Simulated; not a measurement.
**Be2C (Fm-3m): Bi_C, q = −1**

One charge state (−1) of a substitutional impurity in Be2C (Fm-3m), run in a cell of 36 host atoms with 1 C taken out and 1 Bi put in.

Calculated with an electronic-structure code; plane-wave PAW DFT, LDA; relaxation and single points of a defect supercell at fixed charge in a uniform background.

This is a report of a sequence of runs, with most program output left out.

## 1. The starting structure

The cell holds 36 atoms: 24 Be, 11 C and 1 Bi. Cell: a = 6.035 Å, b = 6.035 Å, c = 9.053 Å, α = 60.0°, β = 60.0°, γ = 60.0°. It derives from Be2C (space group Fm-3m). Nearest the centre at fractional (0.500, 0.500, 0.667): Bi36 at 0.00 Å, Be26 at 1.85 Å, Be4 at 1.85 Å, Be7 at 1.85 Å, Be17 at 1.85 Å, Be22 at 1.85 Å, Be35 at 1.85 Å, Be13 at 1.85 Å. The cell carries charge −1.

Coordinates:

```xyz
36
Lattice="0.0000 4.2677 4.2677 4.2677 0.0000 4.2677 6.4016 6.4016 0.0000" Properties=species:S:1:pos:R:3 pbc="T T T"
Be    3.2008    3.2008    3.2008
Be    1.0669    1.0669    1.0669
C     0.0000    0.0000    0.0000
Be    5.3347    5.3347    3.2008
Be    3.2008    3.2008    1.0669
C     2.1339    2.1339    0.0000
Be    7.4685    7.4685    3.2008
Be    5.3347    5.3347    1.0669
C     4.2677    4.2677    0.0000
Be    5.3347    3.2008    5.3347
Be    3.2008    1.0669    3.2008
C     2.1339    0.0000    2.1339
Be    7.4685    5.3347    5.3347
Be    5.3347    3.2008    3.2008
C     4.2677    2.1339    2.1339
Be    9.6024    7.4685    5.3347
Be    7.4685    5.3347    3.2008
C     6.4016    4.2677    2.1339
Be    3.2008    5.3347    5.3347
Be    1.0669    3.2008    3.2008
C     0.0000    2.1339    2.1339
Be    5.3347    7.4685    5.3347
Be    3.2008    5.3347    3.2008
C     2.1339    4.2677    2.1339
Be    7.4685    9.6024    5.3347
Be    5.3347    7.4685    3.2008
C     4.2677    6.4016    2.1339
Be    5.3347    5.3347    7.4685
Be    3.2008    3.2008    5.3347
C     2.1339    2.1339    4.2677
Be    7.4685    7.4685    7.4685
Be    5.3347    5.3347    5.3347
C     4.2677    4.2677    4.2677
Be    9.6024    9.6024    7.4685
Be    7.4685    7.4685    5.3347
Bi    6.4016    6.4016    4.2677
```

Known beforehand: the electronic dielectric constant, 6.91, and the static one, 13.69, computed on the host (DFPT, PBEsol, on the LDA cell), and a cell off the functional's own equilibrium shifts the ionic part.

The cell's shortest repeat is 6.0 Å.

## 2. Relaxation, LDA

Each atom starts 0.03 Å or so off its site in a random direction: a symmetric start keeps its symmetry, and would miss off-centre moves and Jahn–Teller distortions. Forces are taken on a 2×2×2 shifted mesh. The cell holds 1 electron more than the neutral one, with a uniform background that keeps it neutral on the whole.

Input file qm1.relax/input.yaml:

```yaml
crystal:
  lattice:
    - [0.0, 2.13386034, 2.13386034]
    - [2.13386034, 0.0, 2.13386034]
    - [2.13386034, 2.13386034, 0.0]
  atoms:
    - { symbol: Be, position: [0.75, 0.75, 0.75] }
    - { symbol: Be, position: [0.25, 0.25, 0.25] }
    - { symbol: C, position: [0.0, 0.0, 0.0] }
  supercell: [2, 2, 3]
  defects: [{ substitution: { at: 35, symbol: Bi } }]
total_charge: -1
basis:
  ecutwfc: 420
  xc_grid: 2
hamiltonian:
  xc: lda
  pseudopotentials: { kind: paw, paw: { folder: soft_1 }, xc_functional: pbe }
kpoints:
  mp_grid: { grid: [2, 2, 2], shift: [0.5, 0.5, 0.5] }
scf:
  occupations: { method: fixed }
  max_iter: 80
output:
  forces: true
  charged_corrections: { epsilon: 6.91, static_epsilon: 13.69 }
relax:
  f_tol: 0.02
  max_steps: 80
  random_displacement: { amplitude: 0.03, seed: 7127 }
checkpoint:
  write: "../qm1.relax.run"
  compress: false
  write_wavefunctions: true
  write_every: 100000
```

Started as:

```bash
> dft run input.yaml --threads 4 --pin off --max-ram 15073MiB --backend cpu --events-out ev --progress --plain --runs-dir out
```

Wall time 15 s (4 threads of Arm Neoverse V2, shared host); peak memory 0.74 GiB; 54 s of CPU time.

Relaxation path:

| step | energy less that of the first step (eV) | largest force component (eV/Å) |
| --- | --- | --- |
| 1 | 0.0000 | 7.1404 |
| 2 | -10.5027 | 2.5831 |
| 3 | -12.7795 | 1.4080 |
| 4 | -13.2153 | 0.3906 |
| 5 | -13.2790 | 0.1096 |
| 6 | -13.2820 | 0.0198 |
| 7 | -13.2820 | 0.0198 |

The atoms that moved most (Å, from the sites as typed, ahead of the random displacement, the mean shift of all atoms taken out):

| atom | dx | dy | dz | length |
| --- | --- | --- | --- | --- |
| Be35 | 0.206 | 0.205 | 0.205 | 0.356 |
| Be26 | -0.193 | 0.211 | -0.211 | 0.356 |
| Be17 | 0.211 | -0.192 | -0.210 | 0.355 |
| Be7 | 0.200 | 0.200 | -0.208 | 0.351 |
| Be4 | -0.201 | -0.200 | -0.194 | 0.344 |
| Be22 | -0.205 | 0.180 | 0.206 | 0.342 |
| Be13 | 0.179 | -0.204 | 0.207 | 0.341 |
| Be32 | -0.192 | -0.192 | 0.201 | 0.338 |

Final coordinates:

```xyz
36
Lattice="0.0000 4.2677 4.2677 4.2677 0.0000 4.2677 6.4016 6.4016 0.0000" Properties=species:S:1:pos:R:3 pbc="T T T"
Be    3.1862    3.1817    3.2374
Be    1.0771    1.0730    1.0379
C     0.0097    0.0043   -0.0032
Be    5.1392    5.1350    3.0068
Be    3.1531    3.1492    1.1183
C     2.1322    2.1290    0.0054
Be    7.6738    7.6689    2.9934
Be    5.3777    5.3731    1.0152
C     4.2679    4.2640    0.0088
Be    5.3254    3.1773    5.3383
Be    3.2320    1.0807    3.1982
C     2.1786    0.0214    2.0732
Be    7.6529    5.1312    5.5419
Be    5.3250    3.1608    3.2429
C     4.2344    2.1135    2.1953
Be    9.6484    7.4825    5.2938
Be    7.6849    5.1430    2.9910
C     6.4035    4.2680    2.1351
Be    3.1814    5.3213    5.3383
Be    1.0862    3.2276    3.1981
C     0.0260    2.1736    2.0730
Be    5.1347    7.6489    5.5416
Be    3.1650    5.3216    3.2432
C     2.1182    4.2303    2.1955
Be    7.4882    9.6440    5.2941
Be    5.1462    7.6804    2.9905
C     4.2716    6.3990    2.1357
Be    5.3345    5.3300    7.4975
Be    3.2251    3.2203    5.2979
C     2.1700    2.1649    4.2715
Be    7.4305    7.4271    7.5247
Be    5.1473    5.1428    5.5360
C     4.2425    4.2386    4.2634
Be    9.6614    9.6561    7.4150
Be    7.6794    7.6746    5.5399
Bi    6.4113    6.4076    4.2632
```

The largest force component ends at 0.0198 eV/Å, within the tolerance of 0.02 eV/Å. The energy fell by 13.28 eV, counted from the randomly displaced start.

Neighbours of Bi36 at the end:

| atom | distance (Å) |
| --- | --- |
| Be7 | 2.190 |
| Be22 | 2.192 |
| Be13 | 2.192 |
| Be4 | 2.195 |
| Be32 | 2.195 |
| Be17 | 2.200 |
| Be26 | 2.200 |
| Be35 | 2.201 |

## 3. Single point

This run also reports how far each state near the gap is spread.

Input file qm1.point/input.yaml:

```yaml
crystal:
  checkpoint: "../qm1.relax.run"
  host: checkpoint
total_charge: -1
basis:
  ecutwfc: 420
  xc_grid: 2
hamiltonian:
  xc: lda
  pseudopotentials: { kind: paw, paw: { folder: soft_1 }, xc_functional: pbe }
kpoints:
  mp_grid: { grid: [2, 2, 2], shift: [0.5, 0.5, 0.5] }
scf:
  occupations: { method: fixed }
  max_iter: 80
output:
  forces: true
  eigenvalues: true
  charged_corrections:
    epsilon: 6.91
    static_epsilon: 13.69
    defect_position: [0.5, 0.5, 0.666667]
  eigenstates: { localisation: true }
  populations: true
  band_densities: [{ bands: [v1, v1] }, { bands: [c1, c1] }]
  write_density: true
  write_potential: true
  volumetric_format: npy
checkpoint:
  write: "../qm1.point.run"
  compress: false
  write_wavefunctions: false
  write_every: 100000
```

Wall time 5.7 s (4 threads); peak memory 0.68 GiB.

From eigenstates.tsv, first k-point; energies on the run's zero. The participation number counts the atoms that a state is spread over, of 36; bands count from 0.

| spin | band | energy (eV) | occupation | participation | largest share on | share |
| --- | --- | --- | --- | --- | --- | --- |
| both | 48 | 9.343 | 2.00 | 22.3 | C3 | 0.09 |
| both | 49 | 9.825 | 2.00 | 18.7 | C30 | 0.08 |
| both | 50 | 10.857 | 2.00 | 13.7 | Bi36 | 0.17 |
| both | 51 | 11.284 | 2.00 | 21.8 | Bi36 | 0.09 |
| both | 52 | 11.996 | 2.00 | 9.8 | C9 | 0.19 |
| both | 53 | 12.871 | 2.00 | 34.7 | Bi36 | 0.04 |
| both | 54 | 14.196 | 0.00 | 31.8 | C9 | 0.05 |
| both | 55 | 14.751 | 0.00 | 31.8 | Be35 | 0.05 |
| both | 56 | 14.812 | 0.00 | 30.5 | Be10 | 0.04 |
| both | 57 | 15.035 | 0.00 | 30.6 | Be35 | 0.06 |
| both | 58 | 15.250 | 0.00 | 28.4 | Be34 | 0.08 |

Löwdin populations of the atoms near the centre, and their excess over far atoms of the same element, which can also hold differences between inequivalent host sites (the log counts sites from 0):

| atom | distance from the centre (Å) | electrons | excess |
| --- | --- | --- | --- |
| Bi36 | 0.01 | 16.948 | - |
| Be32 | 2.18 | 0.533 | -0.014 |
| Be22 | 2.19 | 0.550 | 0.004 |
| Be4 | 2.19 | 0.550 | 0.004 |
| Be13 | 2.19 | 0.550 | 0.004 |
| Be26 | 2.20 | 0.557 | 0.011 |
| Be7 | 2.20 | 0.534 | -0.012 |
| Be17 | 2.20 | 0.557 | 0.010 |

Smooth density of the highest filled band in the ac plane at fractional y = 0.500, through the centre, with atoms of C and Bi within 0.45 Å of it.

Ten steps, logarithmic in the rise over the least value, from '0' (0.12 × 1e-2 Å⁻³) to '9' (3.16 × 1e-2 Å⁻³), each cell a mean:
```
98631047998534469
88754446787557656
57765554566467875
45654443333457765
45555555554445544
55456667776544566
87436777777742688
99625777777862589
99733687777774379
77643577777775446
44554456666655554
45666443344445555
56776544444555665
65776567765555677
97555378985333589
98632169997212368
88641058998445557
87642346887556666
66433444665446765
55544334444335565
56665445544433455
66776457764333467
86566468986213578
87434258998302579
```
Columns run along a (6.0 Å), rows up along c (9.1 Å). Atoms in or near the plane, at fractional coordinates: C at (0.99, 0.01), C at (0.01, 0.32), C at (0.00, 0.67), C at (0.50, 0.00), C at (0.50, 0.33), Bi at (0.50, 0.67).

Smooth density of the lowest empty band in the ac plane at fractional y = 0.500, through the centre, with atoms of C and Bi within 0.45 Å of it.

Values in units of 1e-2 Å⁻³, 13 rows by 16 columns, each cell a mean:
```
1.6 1.7 0.8 0.3 0.3 0.3 0.5 1.5 2.7 1.9 0.6 0.3 0.5 0.6 0.7 1.2
1.0 0.7 0.4 0.2 0.3 0.5 0.5 0.6 0.8 0.9 0.7 0.5 0.8 1.3 1.6 1.4
1.0 1.1 1.0 0.7 0.5 0.4 0.6 0.7 0.8 0.9 1.0 0.9 0.6 0.5 0.6 0.8
1.8 1.0 0.5 0.4 0.4 0.4 0.6 1.1 1.2 0.7 0.6 0.6 0.6 1.0 2.0 2.5
2.9 2.6 1.3 0.5 0.4 0.5 0.6 1.1 1.4 0.9 0.4 0.4 0.3 0.4 1.1 2.2
0.9 0.8 0.6 0.6 0.8 1.0 1.0 0.9 0.8 0.7 0.5 0.5 0.8 1.0 0.9 0.8
1.3 1.4 1.2 0.8 0.6 0.7 0.8 0.8 0.7 0.7 0.6 0.4 0.4 0.5 0.7 1.0
0.9 0.9 1.0 0.9 0.5 0.4 1.1 1.9 1.4 0.6 0.4 0.4 0.3 0.4 0.8 1.0
2.8 2.3 0.9 0.3 0.3 0.3 0.6 1.6 2.1 1.1 0.4 0.2 0.2 0.4 1.5 3.0
1.9 1.9 1.2 0.5 0.4 0.5 0.4 0.5 1.0 1.0 0.6 0.4 0.5 0.6 0.6 1.2
0.7 0.6 0.4 0.3 0.3 0.4 0.4 0.3 0.2 0.3 0.4 0.3 0.3 0.4 0.6 0.7
0.9 0.7 0.7 0.6 0.5 0.5 0.7 0.6 0.4 0.4 0.5 0.5 0.4 0.6 1.0 1.1
3.0 1.8 0.5 0.3 0.3 0.4 0.9 1.6 1.5 0.8 0.3 0.3 0.3 0.7 2.2 3.1
```
Columns run along a (6.0 Å), rows up along c (9.1 Å). Atoms in or near the plane, at fractional coordinates: C at (0.99, 0.01), C at (0.01, 0.32), C at (0.00, 0.67), C at (0.50, 0.00), C at (0.50, 0.33), Bi at (0.50, 0.67).

Electrostatic potential energy in the ac plane at fractional y = 0.500, through the centre, with atoms of C and Bi within 0.45 Å of it. With pseudopotentials it is smooth inside the atoms' cores, unlike the true potential.

Ten even steps from '_' (-46 eV) to '@' (10 eV), each cell a mean:
```
..--%%@@%%%%@@##::..==@@@@@@@@%%==
####@@@@@@%%@@@@%%**##@@@@%%%%@@@@
@@@@@@@@@@@@@@@@@@@@@@@@@@%%##%%@@
@@@@@@@@@@@@@@@@@@@@@@@@@@@@%%%%@@
@@%%%%@@@@%%####%%@@@@%%%%@@@@@@@@
@@@@@@@@@@##==--==**%%@@@@@@@@%%%%
==%%@@@@@@##::____::++@@@@@@@@++::
__==@@@@@@%%--______::##@@@@@@**__
__::##@@@@@@**::____..++%%@@@@%%==
****%%@@@@@@%%**--..::++%%@@@@@@%%
@@@@@@@@%%%%@@@@##**++##@@@@%%%%@@
@@@@@@@@@@%%@@@@@@@@@@@@@@@@@@%%%%
@@%%%%%%@@@@@@@@@@@@@@@@@@@@@@@@@@
@@@@%%##%%@@@@%%@@@@@@%%%%@@@@@@%%
++%%@@%%@@@@##==--##@@%%%%@@@@##--
__--%%@@@@@@%%::__..##@@@@@@@@**..
__..**@@@@@@@@**..__++@@@@@@@@%%==
++==##@@%%##%%@@##++**@@@@%%%%@@%%
@@%%@@@@@@####%%@@@@@@@@@@%%##%%@@
@@@@%%@@@@%%##%%@@@@%%@@@@@@%%%%@@
@@%%##%%@@@@@@@@@@@@####%%@@@@@@@@
%%@@%%##%%@@@@##%%@@%%####@@@@####
--%%@@%%%%@@##--::++@@@@%%@@%%==..
__==%%@@@@@@%%::__..**@@@@@@@@++__
```
Columns run along a (6.0 Å; values clipped at the 3rd and 97th percentile), rows up along c (9.1 Å). Atoms in or near the plane, at fractional coordinates: C at (0.99, 0.01), C at (0.01, 0.32), C at (0.00, 0.67), C at (0.50, 0.00), C at (0.50, 0.33), Bi at (0.50, 0.67).

## 4. Single point

Input file qm1.s4/input.yaml:

```yaml
crystal:
  checkpoint: "../qm1.relax.run"
  host: checkpoint
total_charge: -1
basis:
  ecutwfc: 420
  xc_grid: 2
hamiltonian:
  xc: lda
  pseudopotentials: { kind: paw, paw: { folder: soft_1 }, xc_functional: pbe }
kpoints:
  mp_grid: { grid: [2, 2, 2], shift: [0.5, 0.5, 0.5] }
scf:
  occupations: { method: fixed }
  max_iter: 80
  eigensolver: { kind: davidson }
output:
  forces: true
  eigenvalues: true
  charged_corrections:
    epsilon: 6.91
    static_epsilon: 13.69
    defect_position: [0.5, 0.5, 0.666667]
checkpoint:
  write: "../qm1.s4.run"
  compress: false
  write_wavefunctions: false
  write_every: 100000
```

Wall time 5.4 s (4 threads); peak memory 0.72 GiB; 20 s of CPU time.

## 5. Single point

qm1.s5/input.yaml, as its differences from qm1.s4/input.yaml of step 4:

```diff
@@ -15,3 +15,3 @@
   max_iter: 80
-  eigensolver: { kind: davidson }
+  mixing: { algorithm: broyden }
 output:
@@ -24,3 +24,3 @@
 checkpoint:
-  write: "../qm1.s4.run"
+  write: "../qm1.s5.run"
   compress: false
```

The job ended after 4.2 s (4 threads; peak memory 0.68 GiB; 15 s of CPU time).

## 6. A series in threads

qm1.s0/input.yaml, as its differences from qm1.s5/input.yaml of step 5:

```diff
@@ -15,3 +15,2 @@
   max_iter: 80
-  mixing: { algorithm: broyden }
 output:
@@ -24,3 +23,3 @@
 checkpoint:
-  write: "../qm1.s5.run"
+  write: "../qm1.s0.run"
   compress: false
```

Single points on the same structure, on Arm Neoverse V2, shared host:

| setting | threads | energy less the last (eV) | largest force (eV/Å) | SCF cycles | time | peak memory (GiB) |
| --- | --- | --- | --- | --- | --- | --- |
| 1 | 1 | 0.0000 | 0.020 | 9 | 14 s | 0.45 |
| 2 | 2 | 0.0000 | 0.020 | 9 | 7.8 s | 0.53 |
| 4 | 4 | 0.0000 | 0.020 | 9 | 4.4 s | 0.68 |
| 8 | 4 | 0.0000 | 0.020 | 9 | 4.3 s | 0.68 |

## 7. What came out

| Property | Result |
| --- | --- |
| charge | −1 |
| total moment | none, the run has no spin polarisation |
| energy gained in the first finished relaxation of this state as set up | 13.28 eV, from the randomly displaced start |
| largest displacement from the ideal sites | 0.36 Å |
| neighbours of Bi36 | Be 2.19, Be 2.19, Be 2.19, Be 2.19, Be 2.19, Be 2.20, Be 2.20, Be 2.20 Å |
| move of Bi36 off its site | 0.01 Å |
| states at the filling edge | highest filled above lowest empty |

At charge −1 the cell relaxes by 13.28 eV from its start (a figure that depends in part on that start) in its first finished relaxation; after the last one (LDA) atoms stand up to 0.36 Å from the ideal sites. The energy fell by 13.282 eV from the randomly displaced start; against the sites as typed, Be35 ends farthest off, by 0.36 Å, once the mean shift is taken out. Under LDA at a 2×2×2 shifted mesh, the highest filled level lies above the lowest empty one, over k-points or spin channels, which fixed occupations don't describe. What this leaves open: the images are only 6.0 Å apart; LDA makes the gap too small and tends to spread out bound carriers; spin–orbit coupling, which can matter with heavy atoms, is left out.

[Logs are printed without paths, hosts, clocks, repeated set-up lines and the standing remarks that a program may print on its own settings, such as how far it seeks lower states.]

[Hosts, paths, dates, database ids (printed as entryN), source tags and the programs' standing remarks are cut or masked in the printed files.]

[A defect's name tells the site on which it was built; relaxed atoms can leave that site.]

[For some hosts the program warned that the k-mesh of the response run may be too coarse for force constants and the static dielectric constant; such warnings are not shown here.]
